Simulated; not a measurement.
# Phonons of Bi2Se3 (Paraguanajuatite, R-3m) against volume, part 3 of 3

Wanted: Grüneisen parameters and pressure coefficients of the modes of Bi2Se3 (Paraguanajuatite, R-3m).

DFT PBEsol+D3(BJ), scalar-relativistic, plane waves, PAW; PAW set soft_1.

So far, highest optical mode at the zone centre (no LO-TO term) (cm⁻¹): step 5 (modes at rest) 183.

### Step 7. Modes of this member: 1.04 times the volume at rest

The zone-centre modes follow for 1.04 times the volume at rest.

The input, input.yaml:

```yaml
crystal:
  lattice:
    - [2.0589401388, 1.1887296434, 9.4241561224]
    - [-2.0589401388, 1.1887296434, 9.4241561224]
    - [0.0, -2.3774592868, 9.4241561224]
  atoms:
    - { symbol: Se, position: [1.0, 0.0, 0.0] }
    - { symbol: Se, position: [0.2102814134, 0.2102814134, 0.2102814134] }
    - { symbol: Se, position: [0.7897185866, 0.7897185866, 0.7897185866] }
    - { symbol: Bi, position: [0.4008609908, 0.4008609908, 0.4008609908] }
    - { symbol: Bi, position: [0.5991390092, 0.5991390092, 0.5991390092] }
kpoints:
  mp_grid: { grid: [12, 12, 12] }
hamiltonian:
  xc: pbesol
  dispersion: d3bj
  pseudopotentials: { kind: paw, paw: { folder: soft_1 }, xc_functional: pbe }
scf:
  occupations: { method: gaussian, width: 0.1 }
output:
  eigenvalues: true
phonons:
  method: dfpt
```

Run with:

```
$ dft run input.yaml --threads 4 --pin off --max-ram 16384MiB --backend cpu --events-out ev --progress --plain --runs-dir out
```

Numbers of over 12 decimals in the logs are rounded to 6 here.

What it wrote:

```text
[...]
Crystal: 5 atoms, lattice volume = 138.395 Å³
Basis set: ecut = 420 eV, 2683 PW (Γ), exchange–correlation on 144×144×144 points (8 copies of the dense FFT grid, shifted against one another)
Bands: 47, of which v1, the nominal top of the filled ones, is band 39 counted from 1 (38 counted from 0)
Symmetry: 12 space group operations
k-points: 476 of 1728 (irreducible under 2 space group operations, time reversal used)
[...]
SCF iter   1: F=—  HF=-40766.111059 eV  |F-HF|=—  |Δ(HF+E_count)|=         —  Δρ=2.96e-2  dr2=5.50e0  ethr=3.10e-3  ⟨swp⟩=8.3  Hψ=90808  notcnv=0
[...]
SCF iter  13: F=-40765.399540 eV  HF=-40765.399540 eV  |F-HF|=7.28e-12  |Δ(HF+E_count)|=  7.28e-12  Δρ=5.00e-8  dr2=8.09e-12  ethr=1.00e-12  ⟨swp⟩=11.7  Hψ=108524  notcnv=0
SCF 1 converged in 13 iterations: F = -40765.399540 eV  dr2 = 8.09e-12
[...]
SCF converged after 13 iterations
Free energy (F): -40765.399540 eV
[...]
Internal energy: -40765.399466 eV  (E = F + TS)
E sigma→0 (E₀):  -40765.399503 eV
Entropy (-TS):   -0.000074 eV (-0.015 meV/atom)
Fermi energy:    9.224181 eV
[...]
--- Band table (eV; the first three rows and the last of 476) ---
  k-point 0: bands = [... 35 lower, 7.2288, 7.8964, 7.8964, 9.1928, 9.2555, 10.4353, 10.4353, 11.2476, ... 4 higher]
  k-point 1: bands = [... 35 lower, 7.5762, 7.7261, 7.8569, 8.6890, 9.8605, 10.6977, 10.7561, 11.4978, ... 4 higher]
  k-point 2: bands = [... 35 lower, 7.7476, 7.7576, 8.0113, 8.4483, 10.5039, 10.8534, 11.1806, 11.3124, ... 4 higher]
  k-point 475: bands = [... 35 lower, 7.5620, 7.6539, 7.6539, 8.5988, 9.8265, 10.8003, 10.8003, 11.1480, ... 4 higher]
[...]
ASR residual: 1.668e-4 → 0.000e0 eV/Å²; symmetrization residual: 4.374e-5 eV/Å²
[...]
ASR residual per site (eV/Å²): 1.04e-4 8.86e-5 8.86e-5 1.67e-4 1.67e-4
[...]
```

It took 22 min on 4 threads of Arm Neoverse V2, shared host; peak memory 8.5 GiB.

This step gave:

```
sum-rule residual before enforcement                    : 1.67e-4 eV/Å²
highest optical mode at the zone centre (no LO-TO term) : 177.4 cm⁻¹
lowest optical zone-centre mode                         : 42.9 cm⁻¹
```

Without the LO-TO term. Patterns of degenerate modes are one choice out of their space. Modes at Γ, with each element's share of the kinetic energy:

| mode | frequency (cm⁻¹) | symmetry | Se % | Bi % |
| --- | --- | --- | --- | --- |
| 1 | 0.0 | acoustic | 36 | 64 |
| 2 | 0.0 | acoustic | 36 | 64 |
| 3 | 0.0 | acoustic | 36 | 64 |
| 4 | 42.9 | Eg | 17 | 83 |
| 5 | 42.9 | Eg | 17 | 83 |
| 6 | 72.8 | A1g | 32 | 68 |
| 7 | 86.9 | Eu | 67 | 33 |
| 8 | 86.9 | Eu | 67 | 33 |
| 9 | 134.1 | Eu | 97 | 3 |
| 10 | 134.1 | Eu | 97 | 3 |
| 11 | 140.0 | Eg | 83 | 17 |
| 12 | 140.0 | Eg | 83 | 17 |
| 13 | 143.8 | A2u | 89 | 11 |
| 14 | 165.8 | A2u | 75 | 25 |
| 15 | 177.4 | A1g | 68 | 32 |

Displacements in mode 5 (42.9 cm⁻¹), the largest set to 1:
```
Se1  0.00  0.00  0.00
Se2 -0.73  0.03  0.00
Se3  0.73 -0.03  0.00
Bi4  1.00 -0.04  0.00
Bi5 -1.00  0.04  0.00
```

Displacements in mode 11 (140.0 cm⁻¹), the largest set to 1:
```
Se1  0.00  0.00  0.00
Se2  1.00  0.25  0.00
Se3 -1.00 -0.25  0.00
Bi4  0.27  0.07  0.00
Bi5 -0.27 -0.07  0.00
```

Without the LO-TO term the lowest optical mode is real, 42.9 cm⁻¹, and the highest lies at 177.4 cm⁻¹.

For the highest optical mode at the zone centre (no LO-TO term), step 5 gave 183 cm⁻¹; this run, with volume ratio 1.04, gives 177 cm⁻¹ (-3 %).

### Step 8. A member of the series: 0.94 times the volume at rest

The cell is set to 0.94 times the volume at rest, and shape and atoms relax at that volume.

input.yaml, the sections that differ from step 7:

```yaml
crystal:
  lattice:
    - [2.002044342, 1.1558808398, 9.0090094512]
    - [-2.002044342, 1.1558808398, 9.0090094512]
    - [0.0, -2.3117616796, 9.0090094512]
  atoms:
    - { symbol: Se, position: [1.0, 0.0, 0.0] }
    - { symbol: Se, position: [0.2059430669, 0.2059430669, 0.2059430669] }
    - { symbol: Se, position: [0.7940569331, 0.7940569331, 0.7940569331] }
    - { symbol: Bi, position: [0.4024538938, 0.4024538938, 0.4024538938] }
    - { symbol: Bi, position: [0.5975461062, 0.5975461062, 0.5975461062] }
output:
  forces: true
  stress: true
  eigenvalues: true
relax:
  adjacent_minimum: "off"
  f_tol: 0.001
  max_steps: 60
  cell: { stress_tol: 0.01, fix: [volume] }
# kpoints, hamiltonian, scf: as in step 7
# phonons: removed
```

What it wrote:

```text
[...]
Crystal: 5 atoms, lattice volume = 125.088 Å³
Basis set: ecut = 420 eV, 2473 PW (Γ), FFT grids on a1−a3, a2−a3, a3, exchange–correlation on 54×54×128 points (8 copies of the dense FFT grid, shifted against one another)
Bands: 47, of which v1, the nominal top of the filled ones, is band 39 counted from 1 (38 counted from 0)
Symmetry: 12 space group operations
[...]
cell:  # Å, volume = 125.0878 Å³
    - [2.002218, 1.155981, 9.007447]
    - [-2.002218, 1.155981, 9.007447]
    - [0, -2.311962, 9.007447]
  atoms:
    - { symbol: Se, position: [1.0, -5.551115123125783e-17, 0.0] }
    - { symbol: Se, position: [0.205127, 0.205127, 0.205127] }
    - { symbol: Se, position: [0.794873, 0.794873, 0.794873] }
    - { symbol: Bi, position: [0.402678, 0.402678, 0.402678] }
    - { symbol: Bi, position: [0.597322, 0.597322, 0.597322] }
[key lines of the parts left out:]
SCF converged after 9 iterations
Free energy (F): -40765.339794 eV
Fermi energy:    11.031612 eV
P = ⅓ Tr σ = 3.8594 GPa (38.594 kbar)
```

The job ended after 67 s (4 threads; peak memory 1 GiB).

The steps of the relaxation:

```
step  energy less that of the first step (eV)  largest force component (eV/Å)  pressure (GPa)  volume (Å³)
   1                                   0.0000                          0.1533            4.22       125.09
   2                                   0.0008                          0.1771            3.48       125.09
   3                                  -0.0030                          0.0045            3.87       125.09
   4                                  -0.0030                          0.0003            3.86       125.09
  5*                                  -0.0030                          0.0003            3.86       125.09
```

Relaxation steps marked * repeat the geometry before them on a plane-wave basis chosen anew for their cell, so energy and pressure can jump there. Relaxation step 2 was tried and not accepted.

Forces are held to the 12 operations that the run works with; a distortion that breaks them can't arise in this run.

```
conventional cell, symmetrised  before   after  change
                         a (Å)   4.004   4.004  +0.0 %
                         b (Å)   4.004   4.004  +0.0 %
                         c (Å)  27.027  27.022  -0.0 %
              volume (Å³/atom)   25.02   25.02  +0.0 %
```

The atoms that moved most (Å, as changes of fractional coordinates times the final cell):

```
atom     dx     dy      dz  length
 Se3  0.000  0.000   0.022   0.022
 Se2  0.000  0.000  -0.022   0.022
 Bi4  0.000  0.000   0.006   0.006
 Bi5  0.000  0.000  -0.006   0.006
```

This step gave:

- pressure: 3.859 GPa
- volume per atom: 25.02 Å³
- gap on the k-mesh: 0.1066 eV

The largest force component left is 0.30 meV/Å, at a pressure of 3.86 GPa.

### Step 9. Zone-centre modes of the member: 0.94 times the volume at rest

The zone-centre modes follow for 0.94 times the volume at rest.

input.yaml, the sections that differ from step 8:

```yaml
crystal:
  lattice:
    - [2.0022179798, 1.1559810896, 9.0074469478]
    - [-2.0022179798, 1.1559810896, 9.0074469478]
    - [0.0, -2.3119621792, 9.0074469478]
  atoms:
    - { symbol: Se, position: [1.0, 0.0, 0.0] }
    - { symbol: Se, position: [0.2051273663, 0.2051273663, 0.2051273663] }
    - { symbol: Se, position: [0.7948726337, 0.7948726337, 0.7948726337] }
    - { symbol: Bi, position: [0.4026776569, 0.4026776569, 0.4026776569] }
    - { symbol: Bi, position: [0.5973223431, 0.5973223431, 0.5973223431] }
output:
  eigenvalues: true
phonons:
  method: dfpt
# kpoints, hamiltonian, scf: as in step 8
# relax: removed
```

What it wrote:

```text
[...]
Crystal: 5 atoms, lattice volume = 125.088 Å³
Basis set: ecut = 420 eV, 2473 PW (Γ), exchange–correlation on 128×128×128 points (8 copies of the dense FFT grid, shifted against one another)
Bands: 47, of which v1, the nominal top of the filled ones, is band 39 counted from 1 (38 counted from 0)
Symmetry: 12 space group operations
k-points: 476 of 1728 (irreducible under 2 space group operations, time reversal used)
[...]
k-point 2: bands = [... 35 lower, 9.1957, 9.2407, 9.6520, 10.1994, 12.4048, 12.5923, 12.9888, 13.1380, ... 4 higher]
  k-point 475: bands = [... 35 lower, 9.1646, 9.1646, 9.3043, 10.1324, 11.9185, 12.6015, 12.6015, 12.9779, ... 4 higher]
[...]
ASR residual: 1.184e-4 → 0.000e0 eV/Å²; symmetrization residual: 3.909e-5 eV/Å²
[...]
ASR residual per site (eV/Å²): 8.23e-5 7.16e-5 7.16e-5 1.18e-4 1.18e-4
[...]
[key lines of the parts left out:]
SCF converged after 13 iterations
Free energy (F): -40765.339794 eV
Fermi energy:    11.031612 eV
```

Wall time 17 min (4 threads); peak memory 7.8 GiB.

This step gave:

- sum-rule residual before enforcement: 1.18e-4 eV/Å²
- highest optical mode at the zone centre (no LO-TO term): 194.3 cm⁻¹
- lowest optical zone-centre mode: 53.33 cm⁻¹

Without the LO-TO term. Patterns of degenerate modes are one choice out of their space. The modes at Γ (shares of kinetic energy by element, %):

| mode | frequency (cm⁻¹) | symmetry | Se % | Bi % |
| --- | --- | --- | --- | --- |
| 1 | 0.0 | acoustic | 36 | 64 |
| 2 | 0.0 | acoustic | 36 | 64 |
| 3 | 0.0 | acoustic | 36 | 64 |
| 4 | 53.3 | Eg | 14 | 86 |
| 5 | 53.3 | Eg | 14 | 86 |
| 6 | 91.4 | A1g | 27 | 73 |
| 7 | 107.7 | Eu | 66 | 34 |
| 8 | 107.7 | Eu | 66 | 34 |
| 9 | 143.4 | Eu | 98 | 2 |
| 10 | 143.4 | Eu | 98 | 2 |
| 11 | 155.0 | A2u | 89 | 11 |
| 12 | 161.7 | Eg | 86 | 14 |
| 13 | 161.7 | Eg | 86 | 14 |
| 14 | 176.8 | A2u | 75 | 25 |
| 15 | 194.3 | A1g | 73 | 27 |

Without the LO-TO term the lowest optical mode is real, 53.3 cm⁻¹, and the highest lies at 194.3 cm⁻¹.

For the highest optical mode at the zone centre (no LO-TO term), step 5 gave 183 cm⁻¹; this run, with volume ratio 0.94, gives 194 cm⁻¹ (+6 %).

### Step 10. All members side by side

The members are set side by side, also those not shown above.

Each row is one cell with its response, relaxed at fixed volume as far as symmetry leaves anything free; energies are extrapolated to zero smearing, and E0 is that at rest; shape and atoms are relaxed in each cell where symmetry leaves them free; all runs use 12×12×12 k points and Gaussian smearing of 0.1 eV. State of the crystal along the series:

```
volume ratio  V (Å³/atom)  pressure (GPa)  E - E0 (meV/atom)  first cell vector (Å)  third cell vector (Å)  gap on mesh (eV)
        0.94        25.02           3.859               17.8                  9.299                  9.299            0.1066
        0.96        25.55            2.38              7.493                  9.366                  9.366             0.085
        0.98        26.08           1.099              1.771                  9.442                  9.442           0.05944
           1        26.61         1.93e-4                  0                  9.523                  9.523           0.02873
        1.02        27.15         -0.9119              1.564                  9.615                  9.615           0.01106
        1.04        27.68          -1.642              5.855                  9.719                  9.719           0.06265
```

Each mode is tracked from rest by its pattern, and modes that stay within 0.3 cm⁻¹ of each other stand once; shape and atoms are relaxed in each cell where symmetry leaves them free; all runs use 12×12×12 k points and Gaussian smearing of 0.1 eV. Optical modes along the series:

```csv
V (Å³/atom),mode 4 Eg (cm⁻¹),mode 6 A1g (cm⁻¹),mode 7 Eu (cm⁻¹),mode 9 Eu (cm⁻¹),mode 11 to A2u (cm⁻¹),mode 12 to Eg (cm⁻¹),mode 14 A2u (cm⁻¹),mode 15 A1g (cm⁻¹)
25.02,53.33,91.38,107.7,143.4,155,161.7,176.8,194.3
25.55,50.96,87.41,102.8,141.2,151.6,156.8,173.9,190
26.08,48.69,83.52,98.21,139.1,148.7,152.1,171.4,186.1
26.61,46.57,79.76,93.93,137.2,146.4,147.8,169.2,182.7
27.15,44.61,76.16,90.13,135.5,144.7,143.7,167.3,179.7
27.68,42.9,72.82,86.9,134.1,143.8,140,165.8,177.4
```

From cubic fits (parabolas where under five rows exist) of ln ω and P against ln V through the rows within about 4 % of rest: γ = −d ln ω / d ln V and dω/dP = γ ω / B. Slopes at rest:

```csv
mode,fitted frequency at rest (cm⁻¹),Grüneisen parameter γ,dω/dP (cm⁻¹/GPa)
mode 4 Eg,46.6,2.2,2.04
mode 6 A1g,79.8,2.31,3.67
mode 7 Eu,93.9,2.16,4.04
mode 9 Eu,137.2,0.66,1.8
mode 11 to A2u,146.4,0.69,2.01
mode 12 to Eg,147.7,1.43,4.22
mode 14 A2u,169.2,0.62,2.07
mode 15 A1g,182.7,0.87,3.18
```

### Step 11. Outcome

```yaml
members: 6
highest_optical_mode_at_the_zone_centre_no_lo_to_term_at_rest: 182.7 cm⁻¹
bulk_modulus_at_rest: 50.2 GPa
mode_11_to_a2u_gamma: 0.69
mode_12_to_eg_gamma: 1.43
mode_14_a2u_gamma: 0.62
mode_15_a1g_gamma: 0.87
```

What this shows: The series spans -1.6 to 3.9 GPa, and the slope at rest gives a bulk modulus of 50 GPa. Among the modes in the table of slopes γ runs from 0.62 (mode 14 A2u) to 2.31 (mode 6 A1g). One k mesh and one cutoff serve the ground states and modes of all volumes. 3 further members of the series met a limit of time or did not converge and are missing. These are harmonic frequencies at zero temperature: anharmonic shifts, linewidths and thermal expansion are left out. Spin-orbit coupling is left out, which can matter for the heavy elements here. With no gap, or one that is small against the smearing, the frequencies hang on the k mesh and the smearing, most of all near Kohn anomalies. In the phonons the program holds the C6 weights of the dispersion term fixed, leaving out their change with coordination. The PAW files were made for PBE; the program adapts parts of them to the functional of the run, but their partial waves stay those of PBE, an approximation that was not tested in this session. Only the zone centre was solved, so an instability at another wavevector cannot show here.

Computed beside measured:

```
                               quantity  measured  PBEsol+D3(BJ), PAW; PAW set soft_1
                 lattice constant a (Å)    4.1375                      4.081 (-1.4 %)
                 lattice constant c (Å)   28.6307                     27.680 (-3.3 %)
               Raman mode, Eg(1) (cm⁻¹)      37.2                        47 (+25.2 %)
              Raman mode, A1g(1) (cm⁻¹)     72.03                        80 (+10.7 %)
               Raman mode, Eg(2) (cm⁻¹)    131.75                       148 (+12.1 %)
              Raman mode, A1g(2) (cm⁻¹)     174.5                        183 (+4.7 %)
infrared mode, Eu(1) bulk phonon (cm⁻¹)        61                        94 (+54.0 %)
infrared mode, Eu(2) bulk phonon (cm⁻¹)       133                        137 (+3.2 %)
```

Measured values from arxiv:2002.03609 (2020) and arxiv:1611.05926 (2016).

Verdict: Measured modes were matched to the nearest mode of that symmetry; at PBEsol+D3(BJ), PAW; PAW set soft_1, 6 of them have a partner, and the computed frequencies miss them by 18.3 % on average (mean signed +18.3 %), which is a clear miss. The lattice constant a is off by -1.4 %: fair agreement. The lattice constant c is off by -3.3 %: a clear miss. The grades are ours: good and fair within 0.7 and 1.5 % for the lattice constant a, 0.8 and 2 % for the lattice constant c, 3 and 7 % for the Raman mode and 3 and 7 % for the infrared mode. Zero-point motion and thermal expansion (measured at up to 300 K) are not in the computed lattice constants, Raman mode and infrared mode.

[Logs are printed without paths, hosts, clocks, repeated set-up lines and the standing remarks that a program may print on its own settings, such as how far it seeks lower states.]

[Hosts, paths, dates, database ids (printed as entryN), source tags and the programs' standing remarks are cut or masked in the printed files.]
